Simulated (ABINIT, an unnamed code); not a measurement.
# BeSe (F-43m): modes at Γ and the response to a field, part 2 of 3

Which modes does BeSe (F-43m) have at the zone centre?

ABINIT 10.8.3; DFT PBE, scalar-relativistic, plane waves, SG15 norm-conserving pseudopotentials.

So far. Step 3 (Relaxing the cell and atoms): The volume changes by +6.7 % in this run and stands +6.7 % from the first cell. Step 6 (Zone-centre response): The acoustic modes at Γ come out as far as 4.0 cm⁻¹ from zero, where they should vanish, a small numerical error; the Born charges miss their sum rule by 0.013 e, which is good. The relaxed cell has a = 5.181 Å (conventional setting).

The database entry behind the starting cell differs from later determinations by our own check (about 1.3 % short), so it need not match the best structure at ambient conditions.

## 7. Modes with the sum rule

anaddb reads the merged derivatives, imposes the acoustic sum rule and charge neutrality, and adds the LO-TO term along chosen directions.

Input file anaddb.abi:

```
ddb_filepath "gamma_DDB"
output_file "anaddb.abo"
outdata_prefix "anaddb"
asr 1
chneut 1
enunit 2
eivec 1
nph1l 1
qph1l 0.0 0.0 0.0 1.0
dieflag 1
nph2l 3
qph2l 
    1.0 0.0 0.0 0.0
    0.0 0.0 1.0 0.0
    1.0 1.0 1.0 0.0
```

Input file mrgddb.in:

```
gamma_DDB
merged
2
dfpt_gammao_DS2_DDB
gso_DDB
```

Run with:

```sh
> mrgddb < mrgddb.in > mrgddb.log
> OMP_NUM_THREADS=1 anaddb anaddb.abi > anaddb.log
```

anaddb.abo, the main output file:

```text
[banners, grids, parts of the stress and lines that vanish by symmetry left out]
-outvars_anaddb: echo values of input variables ----------------------

 Flags :
[...]
Dielectric Tensor and Effective Charges
[...]
Effective charge tensors after
[...]
Phonon wavevector (reduced coordinates) :  0.00000  0.00000  0.00000
 Phonon energies in Hartree :
[...]
Phonon energies in meV     :
-  0.000000E+00  0.000000E+00  0.000000E+00  6.105751E+01  6.105751E+01
-  6.105751E+01
 Phonon frequencies in cm-1    :
-  0.000000E+00  0.000000E+00  0.000000E+00  4.924620E+02  4.924620E+02
-  4.924620E+02
 Phonon frequencies in Thz     :
-  0.000000E+00  0.000000E+00  0.000000E+00  1.476364E+01  1.476364E+01
-  1.476364E+01
 Phonon energies in Kelvin  :
-  0.000000E+00  0.000000E+00  0.000000E+00  7.085430E+02  7.085430E+02
-  7.085430E+02
[...]
-  1  0.00000000E+00  3.85252748E-07 -2.49716508E-03
-     0.00000000E+00  0.00000000E+00  0.00000000E+00
-  2  0.00000000E+00  3.85252756E-07 -2.49716514E-03
-     0.00000000E+00  0.00000000E+00  0.00000000E+00
[...]
-  1  0.00000000E+00 -2.49716508E-03 -3.85252748E-07
-     0.00000000E+00  0.00000000E+00  0.00000000E+00
-  2  0.00000000E+00 -2.49716513E-03 -3.85252756E-07
-     0.00000000E+00  0.00000000E+00  0.00000000E+00
[...]
-  1  2.49716511E-03  0.00000000E+00  0.00000000E+00
-     0.00000000E+00  0.00000000E+00  0.00000000E+00
-  2  2.49716516E-03  0.00000000E+00  0.00000000E+00
-     0.00000000E+00  0.00000000E+00  0.00000000E+00
[...]
-  1  2.60450402E-07  6.02252560E-07 -7.39155579E-03
-     0.00000000E+00  0.00000000E+00  0.00000000E+00
-  2  0.00000000E+00  0.00000000E+00  8.43642916E-04
-     0.00000000E+00  0.00000000E+00  0.00000000E+00
[...]
-  1  1.88882705E-06  7.39155555E-03  6.02319096E-07
-     0.00000000E+00  0.00000000E+00  0.00000000E+00
-  2 -2.15583242E-07 -8.43642889E-04  0.00000000E+00
-     0.00000000E+00  0.00000000E+00  0.00000000E+00
[...]
-  1  7.39155557E-03 -1.88884827E-06  2.60296494E-07
-     0.00000000E+00  0.00000000E+00  0.00000000E+00
-  2 -8.43642891E-04  2.15585664E-07  0.00000000E+00
-     0.00000000E+00  0.00000000E+00  0.00000000E+00
[...]
-     1          0.000000    -0.000000     0.000000     0.000000
-     2         -0.000000     0.000000     0.000000     0.000000
-     3         -0.000000    -0.000000    -0.000000     0.000000
-     4          0.000061     0.000142    -1.739205     1.739205
-     5          0.000444     1.739205     0.000142     1.739205
-     6          1.739205    -0.000444     0.000061     1.739205
[...]
-   1     Real    0.0000E+00  0.0000E+00  0.0000E+00  0.0000E+00  0.0000E+00  0.0000E+00  0.0000E+00
[...]
-   2     Real    0.0000E+00  0.0000E+00  0.0000E+00  0.0000E+00  0.0000E+00  0.0000E+00  0.0000E+00
[...]
-   3     Real    0.0000E+00  0.0000E+00  0.0000E+00  0.0000E+00  0.0000E+00  0.0000E+00  0.0000E+00
[...]
-   4     Real    2.0786E-13  1.1114E-12  1.6741E-04  4.8065E-13 -5.8991E-09 -1.3641E-08  1.6741E-04
[...]
-   5     Real    1.0932E-11  1.6741E-04  1.1117E-12  4.2781E-08  3.4861E-12  1.3642E-08  1.6741E-04
[...]
-   6     Real    1.6741E-04  1.0932E-11  2.0762E-13 -4.2781E-08  5.8956E-09 -1.5066E-12  1.6741E-04
[...]
Phonon at Gamma, with non-analyticity in the
[...]
Phonon energies in Hartree :
[...]
Phonon energies in meV     :
-  0.000000E+00  0.000000E+00  0.000000E+00  6.105751E+01  6.105751E+01
-  6.940022E+01
 Phonon frequencies in cm-1    :
-  0.000000E+00  0.000000E+00  0.000000E+00  4.924620E+02  4.924620E+02
-  5.597505E+02
 Phonon frequencies in Thz     :
-  0.000000E+00  0.000000E+00  0.000000E+00  1.476364E+01  1.476364E+01
-  1.678090E+01
 Phonon energies in Kelvin  :
-  0.000000E+00  0.000000E+00  0.000000E+00  7.085430E+02  7.085430E+02
-  8.053561E+02
[...]
-  1  0.00000000E+00  3.85178417E-07 -2.49716508E-03
-     0.00000000E+00  0.00000000E+00  0.00000000E+00
-  2  0.00000000E+00  3.85178425E-07 -2.49716514E-03
-     0.00000000E+00  0.00000000E+00  0.00000000E+00
[...]
Phonon at Gamma, with non-analyticity in the
[...]
Phonon energies in Hartree :
[...]
Phonon energies in meV     :
-  0.000000E+00  0.000000E+00  0.000000E+00  6.105751E+01  6.105751E+01
-  6.940022E+01
 Phonon frequencies in cm-1    :
-  0.000000E+00  0.000000E+00  0.000000E+00  4.924620E+02  4.924620E+02
-  5.597505E+02
 Phonon frequencies in Thz     :
-  0.000000E+00  0.000000E+00  0.000000E+00  1.476364E+01  1.476364E+01
-  1.678090E+01
 Phonon energies in Kelvin  :
-  0.000000E+00  0.000000E+00  0.000000E+00  7.085430E+02  7.085430E+02
-  8.053561E+02
[...]
Phonon at Gamma, with non-analyticity in the
[...]
Phonon energies in Hartree :
[...]
Phonon energies in meV     :
-  0.000000E+00  0.000000E+00  0.000000E+00  6.105751E+01  6.105751E+01
-  6.940022E+01
 Phonon frequencies in cm-1    :
-  0.000000E+00  0.000000E+00  0.000000E+00  4.924620E+02  4.924620E+02
-  5.597505E+02
 Phonon frequencies in Thz     :
-  0.000000E+00  0.000000E+00  0.000000E+00  1.476364E+01  1.476364E+01
-  1.678090E+01
 Phonon energies in Kelvin  :
-  0.000000E+00  0.000000E+00  0.000000E+00  7.085430E+02  7.085430E+02
-  8.053561E+02
[...]
-  1  0.00000000E+00 -2.49716492E-03  9.86914677E-07
-     0.00000000E+00  0.00000000E+00  0.00000000E+00
-  2  0.00000000E+00 -2.49716497E-03  9.86918742E-07
-     0.00000000E+00  0.00000000E+00  0.00000000E+00
[...]
-  1  2.49716511E-03  0.00000000E+00  0.00000000E+00
-     0.00000000E+00  0.00000000E+00  0.00000000E+00
-  2  2.49716516E-03  0.00000000E+00  0.00000000E+00
-     0.00000000E+00  0.00000000E+00  0.00000000E+00
[...]
-  1  1.22535938E-03  4.50507563E-03 -5.73043501E-03
-     0.00000000E+00  0.00000000E+00  0.00000000E+00
-  2 -1.39857669E-04 -5.14191497E-04  6.54049166E-04
-     0.00000000E+00  0.00000000E+00  0.00000000E+00
[...]
-  1  5.90947482E-03 -4.01592976E-03 -1.89354506E-03
-     0.00000000E+00  0.00000000E+00  0.00000000E+00
-  2 -6.74484061E-04  4.58362325E-04  2.16121737E-04
-     0.00000000E+00  0.00000000E+00  0.00000000E+00
[...]
Direction                     Dielectric constant
[...]
0.00000   0.00000   1.00000      7.87973342
   1.00000   1.00000   1.00000      7.87973342
-
```

Read from the output:

| Item | Value |
| --- | --- |
| mean static dielectric constant | 7.880 |
| highest mode moved by the LO-TO term | 559.8 cm⁻¹ |

No LO-TO term; unit eigenvectors of the mass-weighted matrix, from anaddb's displacements. The modes at Γ (shares of kinetic energy by element, %):

```tsv
mode	frequency (cm⁻¹)	symmetry	Be %	Se %
1	0.0	acoustic	10	90
2	0.0	acoustic	10	90
3	0.0	acoustic	10	90
4	492.5	T2	90	10
5	492.5	T2	90	10
6	492.5	T2	90	10
```

Displacements in mode 4 (492.5 cm⁻¹), the largest set to 1:
```
Be1  0.00  0.00 -1.00
Se2  0.00  0.00  0.11
```

Trace of the oscillator strength, degenerate modes summed. Lines of the infrared spectrum (strongest = 100):

```tsv
position (cm⁻¹)	lines merged	IR intensity, relative
492	3	100
```

Static dielectric tensor (ions relaxed, fixed cell):

```
7.88 0.00 0.00
0.00 7.88 0.00
0.00 0.00 7.88
```

The rule moves no optical mode by more than 0.1 cm⁻¹.

## 8. Sum rules set otherwise (asr 0)

Without the rule the raw error of the acoustic modes shows.

Changes to anaddb.abi since step 7:

```diff
@@ -3,4 +3,4 @@
 outdata_prefix "anaddb"
-asr 1
-chneut 1
+asr 0
+chneut 0
 enunit 2
```

mrgddb.in is that of step 7.

anaddb.abo, the main output file:

```text
[banners, grids, parts of the stress and lines that vanish by symmetry left out]
-outvars_anaddb: echo values of input variables ----------------------

 Flags :
[...]
Dielectric Tensor and Effective Charges
[...]
Effective charge tensors after
[...]
Phonon wavevector (reduced coordinates) :  0.00000  0.00000  0.00000
 Phonon energies in Hartree :
[...]
Phonon energies in meV     :
-  4.899402E-01  4.899402E-01  4.899402E-01  6.105741E+01  6.105741E+01
-  6.105741E+01
 Phonon frequencies in cm-1    :
-  3.951635E+00  3.951635E+00  3.951635E+00  4.924612E+02  4.924612E+02
-  4.924612E+02
 Phonon frequencies in Thz     :
-  1.184670E-01  1.184670E-01  1.184670E-01  1.476362E+01  1.476362E+01
-  1.476362E+01
 Phonon energies in Kelvin  :
-  5.685520E+00  5.685520E+00  5.685520E+00  7.085418E+02  7.085418E+02
-  7.085418E+02
[...]
-  1  0.00000000E+00 -6.18931756E-07 -2.49735556E-03
-     0.00000000E+00  0.00000000E+00  0.00000000E+00
-  2  0.00000000E+00 -6.18879160E-07 -2.49714334E-03
-     0.00000000E+00  0.00000000E+00  0.00000000E+00
[...]
-  1  1.78809562E-07 -2.49735556E-03  6.18932931E-07
-     0.00000000E+00  0.00000000E+00  0.00000000E+00
-  2  1.78794367E-07 -2.49714333E-03  6.18880335E-07
-     0.00000000E+00  0.00000000E+00  0.00000000E+00
[...]
-  1  2.49735563E-03  1.78813631E-07  0.00000000E+00
-     0.00000000E+00  0.00000000E+00  0.00000000E+00
-  2  2.49714341E-03  1.78798435E-07  0.00000000E+00
-     0.00000000E+00  0.00000000E+00  0.00000000E+00
[...]
-  1  0.00000000E+00  0.00000000E+00  7.39149145E-03
-     0.00000000E+00  0.00000000E+00  0.00000000E+00
-  2  0.00000000E+00  0.00000000E+00 -8.43707287E-04
-     0.00000000E+00  0.00000000E+00  0.00000000E+00
[...]
-  1  9.07057071E-07 -7.39149139E-03  0.00000000E+00
-     0.00000000E+00  0.00000000E+00  0.00000000E+00
-  2 -1.03536704E-07  8.43707281E-04  0.00000000E+00
-     0.00000000E+00  0.00000000E+00  0.00000000E+00
[...]
-  1  7.39149139E-03  9.07057071E-07  0.00000000E+00
-     0.00000000E+00  0.00000000E+00  0.00000000E+00
-  2 -8.43707281E-04 -1.03536704E-07  0.00000000E+00
-     0.00000000E+00  0.00000000E+00  0.00000000E+00
[...]
-     1         -0.000000     0.000002     0.009051     0.009051
-     2         -0.000001     0.009051    -0.000002     0.009051
-     3         -0.009051    -0.000001    -0.000000     0.009051
-     4         -0.000000     0.000000     1.733526     1.733526
-     5          0.000213    -1.733526     0.000000     1.733526
-     6          1.733526     0.000213     0.000000     1.733526
[...]
-   1     Real    0.0000E+00  0.0000E+00  1.0217E-09  0.0000E+00  0.0000E+00  2.5321E-13  1.0217E-09
[...]
-   2     Real    0.0000E+00  1.0217E-09  0.0000E+00 -7.3152E-14  0.0000E+00 -2.5321E-13  1.0217E-09
[...]
-   3     Real    1.0217E-09  0.0000E+00  0.0000E+00  7.3154E-14  0.0000E+00  0.0000E+00  1.0217E-09
[...]
-   4     Real    0.0000E+00  0.0000E+00  1.6632E-04  0.0000E+00  0.0000E+00  0.0000E+00  1.6632E-04
[...]
-   5     Real    2.5047E-12  1.6632E-04  0.0000E+00 -2.0410E-08  0.0000E+00  0.0000E+00  1.6632E-04
[...]
-   6     Real    1.6632E-04  2.5047E-12  0.0000E+00  2.0410E-08  0.0000E+00  0.0000E+00  1.6632E-04
[...]
Phonon at Gamma, with non-analyticity in the
[...]
Phonon energies in Hartree :
[...]
Phonon energies in meV     :
-  4.899402E-01  4.899402E-01  4.951667E-01  6.105741E+01  6.105741E+01
-  6.934889E+01
 Phonon frequencies in cm-1    :
-  3.951635E+00  3.951635E+00  3.993789E+00  4.924612E+02  4.924612E+02
-  5.593365E+02
 Phonon frequencies in Thz     :
-  1.184670E-01  1.184670E-01  1.197308E-01  1.476362E+01  1.476362E+01
-  1.676849E+01
 Phonon energies in Kelvin  :
-  5.685520E+00  5.685520E+00  5.746171E+00  7.085418E+02  7.085418E+02
-  8.047604E+02
[...]
-  1  0.00000000E+00  6.18738464E-07  2.49735556E-03
-     0.00000000E+00  0.00000000E+00  0.00000000E+00
-  2  0.00000000E+00  6.18685885E-07  2.49714334E-03
-     0.00000000E+00  0.00000000E+00  0.00000000E+00
[...]
Phonon at Gamma, with non-analyticity in the
[...]
Phonon energies in Hartree :
[...]
Phonon energies in meV     :
-  4.899402E-01  4.899402E-01  4.951667E-01  6.105741E+01  6.105741E+01
-  6.934889E+01
 Phonon frequencies in cm-1    :
-  3.951635E+00  3.951635E+00  3.993789E+00  4.924612E+02  4.924612E+02
-  5.593365E+02
 Phonon frequencies in Thz     :
-  1.184670E-01  1.184670E-01  1.197308E-01  1.476362E+01  1.476362E+01
-  1.676849E+01
 Phonon energies in Kelvin  :
-  5.685520E+00  5.685520E+00  5.746171E+00  7.085418E+02  7.085418E+02
-  8.047604E+02
[...]
Phonon at Gamma, with non-analyticity in the
[...]
Phonon energies in Hartree :
[...]
Phonon energies in meV     :
-  4.899402E-01  4.899402E-01  4.951667E-01  6.105741E+01  6.105741E+01
-  6.934889E+01
 Phonon frequencies in cm-1    :
-  3.951635E+00  3.951635E+00  3.993789E+00  4.924612E+02  4.924612E+02
-  5.593365E+02
 Phonon frequencies in Thz     :
-  1.184670E-01  1.184670E-01  1.197308E-01  1.476362E+01  1.476362E+01
-  1.676849E+01
 Phonon energies in Kelvin  :
-  5.685520E+00  5.685520E+00  5.746171E+00  7.085418E+02  7.085418E+02
-  8.047604E+02
[...]
-  1  2.02411672E-03 -1.22561110E-03 -7.98507430E-04
-     0.00000000E+00  0.00000000E+00  0.00000000E+00
-  2  2.02394472E-03 -1.22550695E-03 -7.98439573E-04
-     0.00000000E+00  0.00000000E+00  0.00000000E+00
[...]
-  1  1.44422771E-03  1.44422658E-03  1.44422620E-03
-     0.00000000E+00  0.00000000E+00  0.00000000E+00
-  2  1.44145564E-03  1.44145450E-03  1.44145412E-03
-     0.00000000E+00  0.00000000E+00  0.00000000E+00
[...]
-  1  1.22507287E-03  4.50522384E-03 -5.73029671E-03
-     0.00000000E+00  0.00000000E+00  0.00000000E+00
-  2 -1.39836854E-04 -5.14252125E-04  6.54088979E-04
-     0.00000000E+00  0.00000000E+00  0.00000000E+00
[...]
-  1  5.90948055E-03 -4.01568450E-03 -1.89379605E-03
-     0.00000000E+00  0.00000000E+00  0.00000000E+00
-  2 -6.74542051E-04  4.58373293E-04  2.16168758E-04
-     0.00000000E+00  0.00000000E+00  0.00000000E+00
[...]
Direction                     Dielectric constant
[...]
0.00000   0.00000   1.00000      7.86810676
   1.00000   1.00000   1.00000      7.86810676
-
```

This step gave:

- mean static dielectric constant: 7.868

Zone-centre frequencies as printed; negative means imaginary. Modes:

```tsv
mode	frequency (cm⁻¹)
1	3.95
2	3.95
3	3.95
4	492.5
5	492.5
6	492.5
```

(Continued in part 3 of 3.)

[Host names and launcher messages were left out of these logs when they were recorded.]

[Logs are printed without paths, hosts, clocks, repeated set-up lines and the standing remarks that a program may print on its own settings, such as how far it seeks lower states.]

[Hosts, paths, dates, database ids (printed as entryN), source tags and the programs' standing remarks are cut or masked in the printed files.]
